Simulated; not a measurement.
# Charge state +1 of V_K in KZnF3 (Pm-3m)

Wanted: the geometry of V_K at charge +1 in KZnF3 (Pm-3m), and the states that it brings. We take a cell of 40 host atoms with 1 K taken out.

Method: plane-wave PAW DFT, PBEsol; relaxation and single points of a defect supercell at fixed charge in a uniform background.

### Step 1. Set-up

The cell holds 39 atoms: 7 K, 8 Zn and 24 F. Its edges and angles: a = 8.104 Å, b = 8.104 Å, c = 8.104 Å, α = 90.0°, β = 90.0°, γ = 90.0°. It derives from KZnF3 (space group Pm-3m). Nearest the centre at fractional (0.500, 0.500, 0.500): F14 at 2.87 Å, F10 at 2.87 Å, F19 at 2.87 Å, F30 at 2.87 Å, F28 at 2.87 Å, F23 at 2.87 Å, F20 at 2.87 Å, F33 at 2.87 Å. The cell carries charge +1.

As a file:

```xyz
39
Lattice="8.1038 0.0000 0.0000 0.0000 8.1038 0.0000 0.0000 0.0000 8.1038" Properties=species:S:1:pos:R:3 pbc="T T T"
K     0.0000    0.0000    0.0000
Zn    2.0260    2.0260    2.0260
F     0.0000    2.0260    2.0260
F     2.0260    0.0000    2.0260
F     2.0260    2.0260    0.0000
K     0.0000    0.0000    4.0519
Zn    2.0260    2.0260    6.0779
F     0.0000    2.0260    6.0779
F     2.0260    0.0000    6.0779
F     2.0260    2.0260    4.0519
K     0.0000    4.0519    0.0000
Zn    2.0260    6.0779    2.0260
F     0.0000    6.0779    2.0260
F     2.0260    4.0519    2.0260
F     2.0260    6.0779    0.0000
K     0.0000    4.0519    4.0519
Zn    2.0260    6.0779    6.0779
F     0.0000    6.0779    6.0779
F     2.0260    4.0519    6.0779
F     2.0260    6.0779    4.0519
K     4.0519    0.0000    0.0000
Zn    6.0779    2.0260    2.0260
F     4.0519    2.0260    2.0260
F     6.0779    0.0000    2.0260
F     6.0779    2.0260    0.0000
K     4.0519    0.0000    4.0519
Zn    6.0779    2.0260    6.0779
F     4.0519    2.0260    6.0779
F     6.0779    0.0000    6.0779
F     6.0779    2.0260    4.0519
K     4.0519    4.0519    0.0000
Zn    6.0779    6.0779    2.0260
F     4.0519    6.0779    2.0260
F     6.0779    4.0519    2.0260
F     6.0779    6.0779    0.0000
Zn    6.0779    6.0779    6.0779
F     4.0519    6.0779    6.0779
F     6.0779    4.0519    6.0779
F     6.0779    6.0779    4.0519
```

Known beforehand: the electronic dielectric constant, 2.43, and the static one, 9.94, computed on the host (DFPT, PBEsol).

The cell's shortest repeat is 8.1 Å.

### Step 2. Relaxing the atoms, PBEsol

Each atom starts 0.05 Å or so off its site in a random direction: a symmetric start keeps its symmetry, and would miss off-centre moves and Jahn–Teller distortions. Forces are taken at the zone centre alone. The cell holds 1 electron fewer than the neutral one, with a uniform background that keeps it neutral on the whole.

A first try with fixed occupations did not converge (60 cycles in all, 16 s). This run has a Fermi–Dirac width of 0.01 eV.

qp1.relax_smeared/input.yaml

```yaml
crystal:
  lattice:
    - [4.0519145, 0.0, 0.0]
    - [0.0, 4.0519145, 0.0]
    - [0.0, 0.0, 4.0519145]
  atoms:
    - { symbol: K, position: [0.0, 0.0, 0.0] }
    - { symbol: Zn, position: [0.5, 0.5, 0.5] }
    - { symbol: F, position: [0.0, 0.5, 0.5] }
    - { symbol: F, position: [0.5, 0.0, 0.5] }
    - { symbol: F, position: [0.5, 0.5, 0.0] }
  supercell: [2, 2, 2]
  defects: [{ vacancy: 35 }]
total_charge: 1
basis:
  ecutwfc: 420
  xc_grid: 2
hamiltonian:
  xc: pbesol
kpoints:
  mp_grid: { grid: [1, 1, 1] }
scf:
  occupations: { method: fermi_dirac, width: 0.01 }
  max_iter: 60
output:
  forces: true
  charged_corrections: { epsilon: 2.43, static_epsilon: 9.94 }
relax:
  f_tol: 0.02
  max_steps: 80
  random_displacement: { amplitude: 0.05, seed: 5017 }
checkpoint:
  write: "../qp1.relax_smeared.run"
  compress: false
  write_wavefunctions: true
  write_every: 100000
```

Started as:

```
$ dft run input.yaml --threads 2 --pin off --max-ram 3768MiB --backend cpu --events-out ev --progress --plain --runs-dir out
```

Numbers of over 12 decimals in the logs are rounded to 6 here.

The log of the run:

```text
[... repeated set-up lines and file paths are left out, and long positions are rounded to six places ...]
Engine: dft, aarch64-unknown-linux-gnu
Pseudopotentials: kind: paw
Pseudopotential: K, paw, valence charge 9, recommended cutoff 420 eV (normal), K.paw
Pseudopotential: Zn, paw, valence charge 12, recommended cutoff 420 eV (normal), Zn.paw
Pseudopotential: F, paw, valence charge 7, recommended cutoff 420 eV (normal), F.paw
Functional definition: PBEsol
  exchange = pbesol_x
  correlation = pbesol_c
Crystal: 39 atoms, lattice volume = 532.195 Å³
Basis set: ecut = 420 eV, 10395 PW (Γ), exchange–correlation on 120×120×120 points (8 copies of the dense FFT grid, shifted against one another)
Bands: 202, of which v1, the nominal top of the filled ones, is band 163 counted from 1 (162 counted from 0)
Symmetry: 1 space group operations
k-points: 1
Non-local potential: K, projectors of the file, l = 0: 3, l = 1: 2, l = 2: 2
Non-local potential: Zn, projectors of the file, l = 0: 2, l = 1: 2, l = 2: 3, l = 3: 1
Non-local potential: F, projectors of the file, l = 0: 2, l = 1: 2, l = 2: 1
PAW form: soft (Blöchl's): semilocal exchange-correlation on the pseudo side does not see the compensation charge
PAW frozen core: K, regenerated for the run's functional, and the local potential with it (the file was generated under x = pbe(κ = 0.804, μ = 0.219515), c = pbe(β = 0.066725))
PAW frozen core: Zn, regenerated for the run's functional, and the local potential with it (the file was generated under x = pbe(κ = 0.804, μ = 0.219515), c = pbe(β = 0.066725))
PAW frozen core: F, regenerated for the run's functional, and the local potential with it (the file was generated under x = pbe(κ = 0.804, μ = 0.219515), c = pbe(β = 0.066725))
PAW one-centre angular grid: K, 110 points (default); XC on 64 Gauss nodes
PAW one-centre angular grid: Zn, 590 points (default); XC on 64 Gauss nodes
PAW one-centre angular grid: F, 110 points (default); XC on 64 Gauss nodes
Initial density: superposition of atomic densities (neutral atoms scaled as one to the charged cell's electrons: chi_scale 0, normalization atom), corrected by the library's trained network
Initial wavefunctions: pseudopotential atomic-orbital guess
Functional: x = pbesol(κ = 0.804, μ = 0.123457), c = pbesol(β = 0.046)
SCF iter   1: F=—  HF=-56102.673820 eV  |F-HF|=—  |Δ(HF+E_count)|=         —  Δρ=2.72e-2  dr2=4.36e0  ethr=1.77e-3  ⟨swp⟩=6.0  Hψ=857  notcnv=0  defer=18
preconditioner: auto → LDOS  [insulator: Δε(μ)=0.074 eV  Ē_g=16.867 eV  σ=0.010 eV  W_gap=0.95  n_scr=146 (ndim 8)  ℏωp=29.1 eV  f_vac=0.088  D(μ)=9.63/eV (n_scr^D=56)  ε∞_Penn≈4.0  β→1.0]
SCF iter   2: F=—  HF=-56103.503906 eV  |F-HF|=—  |Δ(HF+E_count)|=   8.30e-1  Δρ=3.65e-2  dr2=8.11e0  ethr=1.34e-3  ⟨swp⟩=2.0  Hψ=348  notcnv=0  defer=34
SCF iter   3: F=—  HF=-56102.975409 eV  |F-HF|=—  |Δ(HF+E_count)|=   5.28e-1  Δρ=2.39e-2  dr2=3.91e0  ethr=1.34e-3  ⟨swp⟩=2.0  Hψ=198  notcnv=0  defer=34
SCF iter   4: F=—  HF=-56102.517331 eV  |F-HF|=—  |Δ(HF+E_count)|=   4.58e-1  Δρ=1.66e-2  dr2=1.51e0  ethr=1.20e-3  ⟨swp⟩=2.0  Hψ=237  notcnv=0  defer=34
SCF iter   5: F=—  HF=-56102.492395 eV  |F-HF|=—  |Δ(HF+E_count)|=   2.49e-2  Δρ=1.62e-2  dr2=1.81e0  ethr=4.63e-4  ⟨swp⟩=2.0  Hψ=169  notcnv=0  defer=34
SCF iter   6: F=—  HF=-56102.503836 eV  |F-HF|=—  |Δ(HF+E_count)|=   1.14e-2  Δρ=2.32e-2  dr2=3.57e0  ethr=4.63e-4  ⟨swp⟩=2.0  Hψ=175  notcnv=0  defer=34
SCF iter   7: F=—  HF=-56102.449500 eV  |F-HF|=—  |Δ(HF+E_count)|=   5.43e-2  Δρ=2.15e-2  dr2=3.18e0  ethr=4.63e-4  ⟨swp⟩=2.0  Hψ=237  notcnv=0  defer=34
SCF iter   8: F=—  HF=-56102.430168 eV  |F-HF|=—  |Δ(HF+E_count)|=   1.93e-2  Δρ=1.52e-2  dr2=1.59e0  ethr=4.63e-4  ⟨swp⟩=1.0  Hψ=168  notcnv=0  defer=34
SCF iter   9: F=—  HF=-56102.415372 eV  |F-HF|=—  |Δ(HF+E_count)|=   1.48e-2  Δρ=1.20e-2  dr2=9.66e-1  ethr=4.63e-4  ⟨swp⟩=1.0  Hψ=168  notcnv=0  defer=34
SCF iter  10: F=—  HF=-56102.400647 eV  |F-HF|=—  |Δ(HF+E_count)|=   1.47e-2  Δρ=9.95e-3  dr2=6.52e-1  ethr=2.96e-4  ⟨swp⟩=1.0  Hψ=168  notcnv=0  defer=34
SCF iter  11: F=—  HF=-56102.393769 eV  |F-HF|=—  |Δ(HF+E_count)|=   6.88e-3  Δρ=8.24e-3  dr2=4.17e-1  ethr=2.00e-4  ⟨swp⟩=1.0  Hψ=168  notcnv=0  defer=34
SCF iter  12: F=—  HF=-56102.393667 eV  |F-HF|=—  |Δ(HF+E_count)|=   1.02e-4  Δρ=8.36e-3  dr2=4.24e-1  ethr=1.28e-4  ⟨swp⟩=1.0  Hψ=168  notcnv=0  defer=34
SCF iter  13: F=—  HF=-56102.389991 eV  |F-HF|=—  |Δ(HF+E_count)|=   3.68e-3  Δρ=7.16e-3  dr2=3.12e-1  ethr=1.28e-4  ⟨swp⟩=1.0  Hψ=168  notcnv=0  defer=34
SCF iter  14: F=—  HF=-56102.385987 eV  |F-HF|=—  |Δ(HF+E_count)|=   4.00e-3  Δρ=4.87e-3  dr2=1.10e-1  ethr=9.56e-5  ⟨swp⟩=1.0  Hψ=168  notcnv=0  defer=34
SCF iter  15: F=—  HF=-56102.388626 eV  |F-HF|=—  |Δ(HF+E_count)|=   2.64e-3  Δρ=6.62e-3  dr2=2.52e-1  ethr=3.38e-5  ⟨swp⟩=2.0  Hψ=172  notcnv=0  defer=34
SCF iter  16: F=—  HF=-56102.391512 eV  |F-HF|=—  |Δ(HF+E_count)|=   2.89e-3  Δρ=7.76e-3  dr2=3.74e-1  ethr=3.38e-5  ⟨swp⟩=2.0  Hψ=170  notcnv=0  defer=34
SCF iter  17: F=—  HF=-56102.383596 eV  |F-HF|=—  |Δ(HF+E_count)|=   7.92e-3  Δρ=7.11e-3  dr2=3.19e-1  ethr=3.38e-5  ⟨swp⟩=2.0  Hψ=172  notcnv=0  defer=34
SCF iter  18: F=—  HF=-56102.379163 eV  |F-HF|=—  |Δ(HF+E_count)|=   4.43e-3  Δρ=3.51e-3  dr2=5.99e-2  ethr=3.38e-5  ⟨swp⟩=1.0  Hψ=233  notcnv=0  defer=34
SCF iter  19: F=—  HF=-56102.379376 eV  |F-HF|=—  |Δ(HF+E_count)|=   2.12e-4  Δρ=4.79e-3  dr2=1.49e-1  ethr=1.84e-5  ⟨swp⟩=1.0  Hψ=168  notcnv=0  defer=34  recentre
SCF iter  20: F=—  HF=-56102.378577 eV  |F-HF|=—  |Δ(HF+E_count)|=   7.98e-4  Δρ=4.03e-3  dr2=1.04e-1  ethr=1.84e-5  ⟨swp⟩=1.0  Hψ=168  notcnv=0  defer=34
SCF iter  21: F=—  HF=-56102.378914 eV  |F-HF|=—  |Δ(HF+E_count)|=   3.36e-4  Δρ=4.96e-3  dr2=1.52e-1  ethr=1.84e-5  ⟨swp⟩=2.0  Hψ=172  notcnv=0  defer=34
SCF iter  22: F=—  HF=-56102.375997 eV  |F-HF|=—  |Δ(HF+E_count)|=   2.92e-3  Δρ=2.19e-3  dr2=2.23e-2  ethr=1.84e-5  ⟨swp⟩=1.0  Hψ=168  notcnv=0  defer=34
SCF iter  23: F=—  HF=-56102.375615 eV  |F-HF|=—  |Δ(HF+E_count)|=   3.82e-4  Δρ=1.98e-3  dr2=1.87e-2  ethr=6.84e-6  ⟨swp⟩=1.0  Hψ=168  notcnv=0  defer=34
SCF iter  24: F=—  HF=-56102.376038 eV  |F-HF|=—  |Δ(HF+E_count)|=   4.24e-4  Δρ=2.33e-3  dr2=2.79e-2  ethr=5.75e-6  ⟨swp⟩=2.0  Hψ=169  notcnv=0  defer=34
SCF iter  25: F=—  HF=-56102.375752 eV  |F-HF|=—  |Δ(HF+E_count)|=   2.86e-4  Δρ=2.35e-3  dr2=3.27e-2  ethr=5.75e-6  ⟨swp⟩=1.0  Hψ=168  notcnv=0  defer=34
SCF iter  26: F=—  HF=-56102.375101 eV  |F-HF|=—  |Δ(HF+E_count)|=   6.52e-4  Δρ=1.82e-3  dr2=1.81e-2  ethr=5.75e-6  ⟨swp⟩=1.0  Hψ=168  notcnv=0  defer=34
[...]
SCF iter  12: F=—  HF=-56102.841805 eV  |F-HF|=—  |Δ(HF+E_count)|=   5.23e-8  Δρ=1.01e-5  dr2=5.15e-7  ethr=1.95e-10  ⟨swp⟩=1.0  Hψ=168  notcnv=0  defer=34
SCF iter  13: F=—  HF=-56102.841805 eV  |F-HF|=—  |Δ(HF+E_count)|=   2.49e-8  Δρ=8.58e-6  dr2=4.83e-7  ethr=1.58e-10  ⟨swp⟩=1.0  Hψ=168  notcnv=0  defer=34
SCF iter  14: F=—  HF=-56102.841805 eV  |F-HF|=—  |Δ(HF+E_count)|=   3.55e-9  Δρ=4.80e-6  dr2=1.13e-7  ethr=1.48e-10  ⟨swp⟩=1.0  Hψ=168  notcnv=0  defer=34
SCF iter  15: F=-56102.841805 eV  HF=-56102.841805 eV  |F-HF|=6.80e-8  |Δ(HF+E_count)|=   2.58e-9  Δρ=4.19e-6  dr2=7.95e-8  ethr=3.07e-11  ⟨swp⟩=2.0  Hψ=370  notcnv=0
SCF 4 converged in 15 iterations: F = -56102.841805 eV  dr2 = 7.95e-8
relax step   4: F+E_penalty+E_count = -56102.84180517 eV  Δ(F+E_penalty+E_count) = -2.422e-5 eV  max|allowed force component| = 1.522e-2 eV/Å  Δτ_max = 0.0000 Å  (15 SCF iters, accepted)
NSCF: frozen V_eff on 1 k-points
the band table was solved once a step of the walk had ended and its energy, with any forces and stress, was formed, with the checks that follow a solve (834 applications of the Hamiltonian). They found nothing against the state; [...]
SCF converged after 15 iterations
Free energy (F): -56102.841805 eV
Harris-Foulkes:  -56102.841805 eV  (|F-HF|=6.80e-8)
Internal energy: -56102.791896 eV  (E = F + TS)
E sigma→0 (E₀):  -56102.816851 eV
Entropy (-TS):   -0.049909 eV (-1.280 meV/atom)
Fermi energy:    2.957181 eV
--- Per-component energies (eV) ---
  E_band       = -1419.814143
  E_kinetic    = 7745.354472
  E_local      = -33213.069957  (includes V_loc(G=0)·N_el)
  E_nonlocal   = 6833.700134
  E_hartree    = 13101.667299
  E_xc         = -3884.880445
  E_vxc        = -3972.538165  (∫ρ·V_xc dr)
  E_paw        = -24343.831777  (= ΣΔE_a)
  E_vpaw       = -5016.646002  (= ΣTr[D̂ρ^β])
  E_aug_tail   = 0.045617  (compensation charges beyond the density's cutoff)
  E_ewald      = -22349.929899
  E_core_change = 8.152659  (= ΣΔE_core)
  E_smearing   = -0.049909  (= −TS)
  E_closure    = -0.000000  (closes the sum)
  E_deformation_potential = 12.853958  (in the stress; not in F)
  Σ components = -56102.841805   (vs F -56102.841805, Δ=0.00e0)
--- Forces (eV/Å), atoms counted from 1 ---
  atom   1  K     -0.00021059     0.00134487     0.00525710
  atom   2  Zn    -0.00135250    -0.00980993     0.00033953
  atom   3  F      0.00325555    -0.00065714    -0.00231659
  atom   4  F     -0.00034148     0.00295521     0.00353867
  atom   5  F     -0.00012213    -0.00552768    -0.00895653
  atom   6  K     -0.00511264     0.00259081    -0.00399584
  atom   7  Zn     0.00617322    -0.00108875    -0.00080045
  atom   8  F     -0.01476096     0.00350932    -0.00210843
  atom   9  F     -0.00315433     0.00691704    -0.00036416
  atom  10  F     -0.00002540    -0.00117199     0.01014460
  atom  11  K      0.00116954     0.00057688     0.00246445
  atom  12  Zn    -0.00040398     0.00715258    -0.00052146
  atom  13  F      0.00309872    -0.00097838    -0.00264237
  atom  14  F     -0.00048992    -0.00559272     0.00104785
  atom  15  F      0.00233256    -0.00047016    -0.00095481
  atom  16  K      0.00197149    -0.00104348    -0.00005816
  atom  17  Zn    -0.00195802    -0.00635009    -0.00344652
  atom  18  F      0.00402617    -0.00167770     0.00296158
  atom  19  F     -0.00474332    -0.00177711     0.00072531
  atom  20  F      0.00194195     0.00263368    -0.00158271
  atom  21  K     -0.00003434     0.00131477     0.00215961
  atom  22  Zn     0.00490644    -0.00157198     0.00596342
  atom  23  F     -0.00636769     0.00079493    -0.00357013
  atom  24  F      0.00203044    -0.00380916    -0.00043683
  atom  25  F     -0.00089665     0.00026936     0.00361406
  atom  26  K      0.00310664     0.00137996    -0.00367135
  atom  27  Zn    -0.00054647    -0.00201023    -0.00337019
  atom  28  F      0.00893294    -0.00096446    -0.00262984
  atom  29  F      0.00246646    -0.00384444     0.00031808
  atom  30  F      0.00178080    -0.00233246    -0.00387332
  atom  31  K     -0.00061717    -0.00091579     0.00026873
  atom  32  Zn    -0.00151961    -0.00197528    -0.00543317
  atom  33  F     -0.00130863    -0.00114872    -0.00027152
  atom  34  F     -0.00095838     0.00919170    -0.00089776
  atom  35  F     -0.00324144     0.00069059     0.00405975
  atom  36  Zn    -0.00010171     0.01522185    -0.00299369
  atom  37  F     -0.00238755     0.00044154     0.00367577
  atom  38  F      0.00142048    -0.00539358     0.00321379
  atom  39  F      0.00204017     0.00311491     0.00513703
  max |Σ_I F_I| component: 1.12e-5 eV/Å
--- Charged-cell corrections in eV (Makov–Payne, q = +1.000 e, ε = 9.940) ---
  F (periodic)     = -56102.841805  (uncorrected; the corrections below are reported, never added to it)
  E_corr1          = +0.253600  (monopole, q²α_M/2εL)
  F Makov-Payne    = -56102.588205  (F + E_corr1; no measured alignment; for a localised charge, not one spread in a band: unchecked)
  no potential alignment in this run, which stands beside a crystal: run the host's input off dft write-host-input, and read the two finished runs by dft place-levels (neither reads a slab, a wire or a sheet, whose cell leaves a vacuum)
--- Band table (eV) ---
  k-point 0: bands = ["-23.1188", "-23.1096", "-23.1088", "-23.1022", [... 194 left out ...] "14.7227", "14.7382", "14.7385", "14.7389"]
--- Relaxed structure (4 steps of the walk, 4 accepted, 0 SCFs on fresh bases) ---
  F+E_penalty+E_count = -56102.84180517 eV   max|allowed force component| = 1.522e-2 eV/Å
  atoms:
    - { symbol: K, position: [-0.000342, -0.000639, -0.000793] }
    - { symbol: Zn, position: [0.252299, 0.252311, 0.252099] }
    - { symbol: F, position: [-0.000510, 0.248959, 0.249086] }
    - { symbol: F, position: [0.249117, -0.000632, 0.248688] }
    - { symbol: F, position: [0.249092, 0.249376, -9.182437646015494e-5] }
    - { symbol: K, position: [-0.000138, -0.000676, 0.499653] }
    - { symbol: Zn, position: [0.252228, 0.252193, 0.746882] }
    - { symbol: F, position: [0.000239, 0.248593, 0.750157] }
    - { symbol: F, position: [0.249391, -0.000697, 0.750130] }
    - { symbol: F, position: [0.242785, 0.242579, 0.499180] }
    - { symbol: K, position: [-0.000390, 0.499422, -0.000646] }
    - { symbol: Zn, position: [0.252239, 0.746878, 0.252103] }
    - { symbol: F, position: [-0.000563, 0.750105, 0.249149] }
    - { symbol: F, position: [0.242701, 0.499763, 0.242591] }
    - { symbol: F, position: [0.248832, 0.750037, -0.000541] }
    - { symbol: K, position: [-0.000519, 0.499479, 0.499416] }
    - { symbol: Zn, position: [0.252308, 0.746909, 0.746894] }
    - { symbol: F, position: [-0.000516, 0.750137, 0.749715] }
    - { symbol: F, position: [0.242876, 0.499638, 0.756334] }
    - { symbol: F, position: [0.242709, 0.756340, 0.499499] }
    - { symbol: K, position: [0.499650, -0.000600, -0.000601] }
    - { symbol: Zn, position: [0.746995, 0.252018, 0.252090] }
    - { symbol: F, position: [0.499809, 0.242572, 0.242733] }
    - { symbol: F, position: [0.750073, -0.000392, 0.248928] }
    - { symbol: F, position: [0.750302, 0.248833, -0.000816] }
    - { symbol: K, position: [0.499480, -0.000623, 0.499679] }
    - { symbol: Zn, position: [0.746996, 0.251979, 0.746907] }
    - { symbol: F, position: [0.499247, 0.242683, 0.756656] }
    - { symbol: F, position: [0.749963, -0.000505, 0.749948] }
    - { symbol: F, position: [0.756513, 0.242623, 0.499765] }
    - { symbol: K, position: [0.499678, 0.499521, -0.000533] }
    - { symbol: Zn, position: [0.747025, 0.746821, 0.252102] }
    - { symbol: F, position: [0.499741, 0.756401, 0.242380] }
    - { symbol: F, position: [0.756576, 0.499217, 0.242478] }
    - { symbol: F, position: [0.750467, 0.749862, -0.000630] }
    - { symbol: Zn, position: [0.747010, 0.746553, 0.746773] }
    - { symbol: F, position: [0.499774, 0.756189, 0.756332] }
    - { symbol: F, position: [0.756691, 0.499290, 0.756194] }
    - { symbol: F, position: [0.756294, 0.756134, 0.499354] }
```

The job ended after 58 s (2 threads of Arm Neoverse V2, shared host; peak memory 0.68 GiB).

Step by step:

| step | energy less that of the first step (eV) | largest force component (eV/Å) |
| --- | --- | --- |
| 1 | 0.0000 | 1.0617 |
| 2 | -0.3076 | 0.7328 |
| 3 | -0.4663 | 0.0151 |
| 4 | -0.4663 | 0.0152 |

The atoms that moved most (Å, from the sites as typed, ahead of the random displacement, the mean shift of all atoms taken out):

| atom | dx | dy | dz | length |
| --- | --- | --- | --- | --- |
| F33 | 0.001 | 0.056 | -0.057 | 0.080 |
| F28 | -0.003 | -0.055 | 0.058 | 0.080 |
| F34 | 0.056 | -0.002 | -0.057 | 0.080 |
| F14 | -0.056 | 0.003 | -0.056 | 0.079 |
| F20 | -0.056 | 0.056 | 0.000 | 0.079 |
| F38 | 0.057 | -0.001 | 0.055 | 0.079 |
| F10 | -0.056 | -0.056 | -0.002 | 0.079 |
| F30 | 0.056 | -0.055 | 0.002 | 0.079 |

Final coordinates:

```xyz
39
Lattice="8.1038 0.0000 0.0000 0.0000 8.1038 0.0000 0.0000 0.0000 8.1038" Properties=species:S:1:pos:R:3 pbc="T T T"
K    -0.0028   -0.0052   -0.0064
Zn    2.0446    2.0447    2.0430
F    -0.0041    2.0175    2.0185
F     2.0188   -0.0051    2.0153
F     2.0186    2.0209   -0.0007
K    -0.0011   -0.0055    4.0491
Zn    2.0440    2.0437    6.0526
F     0.0019    2.0146    6.0791
F     2.0210   -0.0057    6.0789
F     1.9675    1.9658    4.0453
K    -0.0032    4.0472   -0.0052
Zn    2.0441    6.0526    2.0430
F    -0.0046    6.0787    2.0191
F     1.9668    4.0500    1.9659
F     2.0165    6.0782   -0.0044
K    -0.0042    4.0477    4.0472
Zn    2.0447    6.0528    6.0527
F    -0.0042    6.0790    6.0756
F     1.9682    4.0490    6.1292
F     1.9669    6.1292    4.0479
K     4.0491   -0.0049   -0.0049
Zn    6.0535    2.0423    2.0429
F     4.0504    1.9658    1.9671
F     6.0785   -0.0032    2.0173
F     6.0803    2.0165   -0.0066
K     4.0477   -0.0050    4.0493
Zn    6.0535    2.0420    6.0528
F     4.0458    1.9667    6.1318
F     6.0776   -0.0041    6.0774
F     6.1307    1.9662    4.0500
K     4.0493    4.0480   -0.0043
Zn    6.0538    6.0521    2.0430
F     4.0498    6.1297    1.9642
F     6.1312    4.0456    1.9650
F     6.0817    6.0768   -0.0051
Zn    6.0536    6.0499    6.0517
F     4.0501    6.1280    6.1292
F     6.1321    4.0462    6.1281
F     6.1289    6.1276    4.0467
```

The largest force component ends at 0.0152 eV/Å, within the tolerance of 0.02 eV/Å. The energy fell by 0.47 eV, counted from the randomly displaced start.

Neighbours of the ideal centre at the end:

| atom | distance (Å) |
| --- | --- |
| F39 | 2.936 |
| F37 | 2.937 |
| F38 | 2.939 |
| F19 | 2.942 |
| F20 | 2.943 |
| F30 | 2.945 |
| F28 | 2.945 |
| F33 | 2.945 |
| F34 | 2.946 |
| F10 | 2.949 |
| F23 | 2.949 |
| F14 | 2.949 |

(Continued in part 2 of 2.)

[Logs are printed without paths, hosts, clocks, repeated set-up lines and the standing remarks that a program may print on its own settings, such as how far it seeks lower states.]

[Hosts, paths, dates, database ids (printed as entryN), source tags and the programs' standing remarks are cut or masked in the printed files.]

[A defect's name tells the site on which it was built; relaxed atoms can leave that site.]

[For some hosts the program warned that the k-mesh of the response run may be too coarse for force constants and the static dielectric constant; such warnings are not shown here.]
